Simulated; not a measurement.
# H_i (antibonding, by N) in GaN (F-43m), charge 0, part 2 of 2

Wanted: the geometry of H_i (antibonding, by N) at charge 0 in GaN (F-43m), and the states that it brings. We take a cell of 54 host atoms with 1 H put in.

Plane-wave PAW DFT, r2SCAN; relaxation and single points of a defect supercell.

So far: Starting point; Relaxation, r2SCAN.

## (3) Levels and charges at this geometry

Level of this step: plane-wave PAW DFT, r2SCAN; single point of a neutral defect supercell on the structure relaxed with r2SCAN; PAW set soft_1.

This run also reports how far each state near the gap is spread, and the spin density at the nuclei.

The input, q0_M1.point/input.yaml:

```yaml
crystal:
  checkpoint: "../q0_M1.relax.run"
  host: checkpoint
basis:
  ecutwfc: 500
  xc_grid: 2
hamiltonian:
  xc: r2scan
  pseudopotentials: { kind: paw, paw: { folder: soft_1 } }
kpoints:
  mp_grid: { grid: [2, 2, 2], shift: [0.5, 0.5, 0.5] }
magnetization:
  spin_polarized: true
  initial_magnetization: 1
  spin_locking: { lock_magnetization: hard }
scf:
  occupations: { method: fixed }
  max_iter: 80
output:
  forces: true
  eigenvalues: true
  charged_corrections:
    epsilon: 6.0
    static_epsilon: 10.56
    defect_position: [0.460735, 0.284462, 0.460735]
  eigenstates: { localisation: true }
  populations: true
  efg: {}
checkpoint:
  read: "../q0_M1.relax.run"
  write: "../q0_M1.point.run"
  compress: false
  write_wavefunctions: false
  write_every: 100000
```

Started as:

```sh
$ dft run input.yaml --threads 4 --pin off --max-ram 15073MiB --backend cpu --events-out ev --progress --plain --runs-dir out
```

Numbers of over 12 decimals in the logs are rounded to 6 here.

Output:

```text
[...]
crystal.checkpoint: the structure is that of <dir>, a `relax` run, at its step 7: its result, under r2scan at a charge of 0 e; 55 atoms read, 0 with a starting moment; crystal.structure_sha256 for this input is
[...]
Crystal: 55 atoms, lattice volume = 614.353 Å³
Basis set: ecut = 500 eV, 15593 PW (Γ), exchange–correlation on 144×144×144 points (8 copies of the dense FFT grid, shifted against one another)
Bands: 299, of which v1, the nominal top of the filled ones, is band 244 counted from 1 (243 counted from 0)
Symmetry: 1 space group operations
[...]
k-points: 4 of 8 (time reversal used)
[...]
Stability of the state it starts from, as read at its close in the collinear treatment: not read, because the mixer in use, unlike msr1, does not test its closes by its own steps (another_mixer); its run was given moments
Starting moments: Σ|m| = 1 μB on 55 of 55 sites; this step starts from the density that it was given
[...]
SCF iter   1: F=—  HF=-112774.714900 eV  |F-HF|=—  |Δ(HF+E_count)|=         —  Δρ=5.81e-7 (↑5.74e-7 ↓5.81e-7)  dr2=6.46e-9  dr2_τ=4.66e-11  dr2_m=1.33e-11  M=1.000 μB ∫|m|=1.091 μB  β_m=1.20  ethr=4.19e-12  ⟨swp⟩=3.0  Hψ=5886  notcnv=0
[...]
SCF iter   2: F=-112774.714900 eV  HF=-112774.714900 eV  |F-HF|=2.63e-9  |Δ(HF+E_count)|=   2.62e-9  Δρ=4.47e-7 (↑4.47e-7 ↓4.44e-7)  dr2=3.91e-9  dr2_τ=2.63e-11  dr2_m=1.30e-12  M=1.000 μB ∫|m|=1.091 μB  ethr=1.33e-12  ⟨swp⟩=2.0  Hψ=4372  notcnv=0
SCF 1 converged in 2 iterations: F = -112774.714900 eV  dr2 = 3.91e-9
[...]
this state was not tested for a lower state beside it, because the mixer in use, unlike msr1, does not test its closes by its own steps (another_mixer; see scf.mixing.algorithm and scf.lower_state_search)
SCF converged after 2 iterations
Magnetization: 1.0000 μB (244.0000 up, 243.0000 down)
Absolute magnetization: 1.0449 μB (∫|ρ↑−ρ↓|, with the PAW one-centre terms)
[...]
Per-site moments (μB) at R_I (Å): [(0.0018236, 0.802846), (0.017595, 0.802997), (0.00374754, 0.802915), [... 52 left out ...]
Free energy (F): -112774.714900 eV
[...]
Internal energy: -112774.714900 eV  (E = F + TS)
E sigma→0 (E₀):  -112774.714900 eV
Fermi energy:    12.740637 (↑ 13.197194, ↓ 9.415923) eV
[...]
--- Forces (eV/Å), atoms counted from 1 ---
  atom   1  Ga     0.00025937     0.00009347     0.00030108
  atom   2  N      0.00116392    -0.00022055     0.00119554
  [... 19 atoms left out ...]
  atom  22  N     -0.00194976    -0.00245000    -0.00152268
  [... 1 atom left out ...]
  atom  24  N      0.00278452     0.00139256    -0.00174144
  [... 2 atoms left out ...]
  atom  27  Ga     0.00137174     0.00682892     0.00121353
  atom  28  N     -0.00231092     0.00130921    -0.00161034
  atom  29  Ga    -0.00763870    -0.00135452     0.00153208
  [... 9 atoms left out ...]
  atom  39  Ga     0.00103902     0.00093539    -0.00101156
  atom  40  N     -0.00220284     0.00152773     0.00279107
  atom  41  Ga    -0.00115896     0.00012912    -0.00084454
  [... 3 atoms left out ...]
  atom  45  Ga     0.00138721    -0.00093843    -0.00695045
  [... 9 atoms left out ...]
  atom  55  H     -0.00392692     0.00497462    -0.00466580
  max |Σ_I F_I| component: 4.21e-3 eV/Å
--- PAW observables at the nuclei: V_zz in 10²¹ V/m², potentials from the cell's mean, atoms counted from 1 ---
  [... 42 lines on atoms farther from the defect left out ...]
  atom  22  N  V_zz =    +0.390066   η = 0.2643   by run symmetry: allowed
            electrostatic potential = -517.994702 V   contact ρ = 1412.946567 e/Å³   contact ρ_s (e/Å³): all electrons +0.800789, valence +0.787086
  [... 2 lines on atoms farther from the defect left out ...]
  atom  24  N  V_zz =    +0.412185   η = 0.3290   by run symmetry: allowed
[...]
atom  27  Ga V_zz =    +8.323108   η = 0.3946   by run symmetry: allowed
[...]
atom  28  N  V_zz =    +3.802189   η = 0.0259   by run symmetry: allowed
[...]
atom  29  Ga V_zz =    +8.174040   η = 0.3937   by run symmetry: allowed
[...]
atom  39  Ga V_zz =    -1.042182   η = 0.7659   by run symmetry: allowed
[...]
atom  40  N  V_zz =    +0.411521   η = 0.3257   by run symmetry: allowed
[...]
atom  41  Ga V_zz =    -1.003591   η = 0.7135   by run symmetry: allowed
[...]
atom  45  Ga V_zz =    +8.180272   η = 0.3937   by run symmetry: allowed
[...]
atom  55  H  V_zz =    +3.005328   η = 0.0011   by run symmetry: allowed
[...]
--- Band table (eV; the first three rows and the last of 8) ---
[...]
[... further k-points left out ...]
--- Löwdin populations: 55 sites ---
  site symbol       q [e]    m [muB]
     0     Ga     12.1725     0.0106
     1      N      5.8074     0.0201
  [... 19 atoms left out ...]
    21      N      5.8155     0.0249
  [... 1 atom left out ...]
    23      N      5.8152     0.0250
  [... 2 atoms left out ...]
    26     Ga     12.1646     0.0129
    27      N      5.8046     0.0352
    28     Ga     12.1651     0.0123
  [... 9 atoms left out ...]
    38     Ga     12.1833     0.0105
    39      N      5.8152     0.0250
    40     Ga     12.1834     0.0102
  [... 3 atoms left out ...]
    44     Ga     12.1651     0.0123
  [... 9 atoms left out ...]
    54      H      0.6918     0.0109
  spilling = 0.001691 (of n_electrons = 487.000000)
```

Run time: 2 min. Hardware: 4 threads of Arm Neoverse V1, shared host; peak memory 4.8 GiB; 7.3 min of CPU time.

From eigenstates.tsv, first k-point; energies on the run's zero. The participation number counts the atoms that a state is spread over, of 55; bands count from 0.

| spin | band | energy (eV) | occupation | participation | largest share on | share |
| --- | --- | --- | --- | --- | --- | --- |
| down | 237 | 8.705 | 1.00 | 32.8 | N52 | 0.06 |
| down | 238 | 8.717 | 1.00 | 33.0 | N24 | 0.05 |
| down | 239 | 8.934 | 1.00 | 35.2 | N54 | 0.04 |
| down | 240 | 8.948 | 1.00 | 36.5 | N2 | 0.04 |
| down | 241 | 9.390 | 1.00 | 32.5 | N6 | 0.04 |
| down | 242 | 9.416 | 1.00 | 34.3 | N42 | 0.04 |
| down | 243 | 12.284 | 0.00 | 53.5 | Ga33 | 0.03 |
| down | 244 | 13.790 | 0.00 | 17.4 | Ga33 | 0.19 |
| down | 245 | 14.014 | 0.00 | 50.8 | Ga27 | 0.04 |
| down | 246 | 14.122 | 0.00 | 50.3 | Ga7 | 0.03 |
| down | 247 | 14.144 | 0.00 | 51.2 | Ga33 | 0.03 |
| up | 238 | 8.679 | 1.00 | 33.0 | N24 | 0.04 |
| up | 239 | 8.896 | 1.00 | 35.2 | N54 | 0.04 |
| up | 240 | 8.910 | 1.00 | 36.5 | N2 | 0.04 |
| up | 241 | 9.351 | 1.00 | 32.3 | N6 | 0.04 |
| up | 242 | 9.376 | 1.00 | 34.1 | N42 | 0.04 |
| up | 243 | 12.203 | 1.00 | 52.9 | Ga33 | 0.03 |
| up | 244 | 13.645 | 0.00 | 15.1 | Ga33 | 0.21 |
| up | 245 | 13.950 | 0.00 | 50.4 | Ga27 | 0.04 |
| up | 246 | 14.059 | 0.00 | 50.2 | Ga7 | 0.03 |
| up | 247 | 14.091 | 0.00 | 51.2 | Ga33 | 0.03 |
| up | 248 | 14.206 | 0.00 | 49.0 | Ga33 | 0.05 |

Valence electrons by atom (Löwdin), nearest atoms first, with the excess over far atoms of the same element, which can also hold differences between inequivalent host sites (the log counts sites from 0):

| atom | distance from the centre (Å) | electrons | excess |
| --- | --- | --- | --- |
| H55 | 0.22 | 0.692 | - |
| N28 | 0.82 | 5.805 | -0.004 |
| Ga45 | 2.01 | 12.165 | -0.008 |
| Ga29 | 2.02 | 12.165 | -0.008 |
| Ga27 | 2.02 | 12.165 | -0.008 |
| N40 | 2.41 | 5.815 | 0.007 |
| N22 | 2.42 | 5.815 | 0.007 |
| N24 | 2.42 | 5.815 | 0.007 |

The atoms' spheres hold 0.58 of the 1 μB, none over 0.03 μB.

Contact couplings A = (2/3) μ0 ge μB gN μN ρs / (2S h), for each element's most abundant magnetic isotope:

| atom | isotope | distance from the centre (Å) | contact spin density (e/Å³) | A (MHz) |
| --- | --- | --- | --- | --- |
| Ga33 | 69Ga | 3.03 | 4.30 | 684.9 |
| Ga21 | 69Ga | 4.30 | 1.38 | 220.8 |
| Ga3 | 69Ga | 4.29 | 1.20 | 192.0 |
| Ga19 | 69Ga | 4.30 | 1.20 | 191.9 |
| Ga27 | 69Ga | 2.02 | 0.796 | 126.9 |
| Ga25 | 69Ga | 4.87 | 0.790 | 126.0 |
| Ga9 | 69Ga | 4.87 | 0.790 | 126.0 |
| Ga31 | 69Ga | 4.37 | 0.771 | 123.0 |
| Ga15 | 69Ga | 4.38 | 0.771 | 123.0 |
| Ga45 | 69Ga | 2.01 | 0.770 | 122.8 |

From the caveats of place-levels on the r2SCAN run of this state at a 2×2×2 shifted mesh, each cut to its opening words:

- charge 0 (1 μB): a band-filling correction moves a carrier to the host's band edge, which changes its energy by -1.058 eV
- charge 0 (1 μB): flagged: stability check not made

## (4) Results

| Quantity | Value |
| --- | --- |
| charge | 0 |
| total moment | 1.00 μB, locked in the input |
| energy gained in the first finished relaxation of this state as set up | 1.94 eV, from the start as set up |
| largest displacement from the places given at the start | 0.21 Å |
| neighbours of H55 | N 1.04, Ga 2.06, Ga 2.07, Ga 2.07, N 2.28, N 2.28, N 2.28 Å |
| states at the filling edge | highest filled above lowest empty |

**Reading.** At charge 0 the cell relaxes by 1.94 eV from its start (a figure that depends in part on that start) in its first finished relaxation; after the last one (r2SCAN) atoms stand up to 0.21 Å from the places given at the start. place-levels (r2SCAN) holds charge 0 at 1 μB, and puts (+1/0) at 2.21 eV (with band filling) and (0/−1) at 3.37 eV (with band filling) above the valence top, with a gap of 2.17 eV. The energy fell by 1.943 eV from the randomly displaced start; against the sites as typed, H55 ends farthest off, by 0.21 Å, once the mean shift is taken out. Under r2SCAN at a 2×2×2 shifted mesh, the highest filled level lies above the lowest empty one, over k-points or spin channels, which fixed occupations don't describe. Under r2SCAN at a 2×2×2 shifted mesh, the place-levels run that reads this state adds a band-filling term of -1.06 eV, which it does where it finds carriers beyond a band edge of the host. Under r2SCAN the spin or a carrier reads as spread out; as far as it is, those hyperfine couplings shrink as the cell grows and aren't those of a centre alone. What this leaves open: r2SCAN makes the gap too small and tends to spread out bound carriers.

[Logs are printed without paths, hosts, clocks, repeated set-up lines and the standing remarks that a program may print on its own settings, such as how far it seeks lower states.]

[Hosts, paths, dates, database ids (printed as entryN), source tags and the programs' standing remarks are cut or masked in the printed files.]

[A defect's name tells the site on which it was built; relaxed atoms can leave that site.]

[For some hosts the program warned that the k-mesh of the response run may be too coarse for force constants and the static dielectric constant; such warnings are not shown here.]
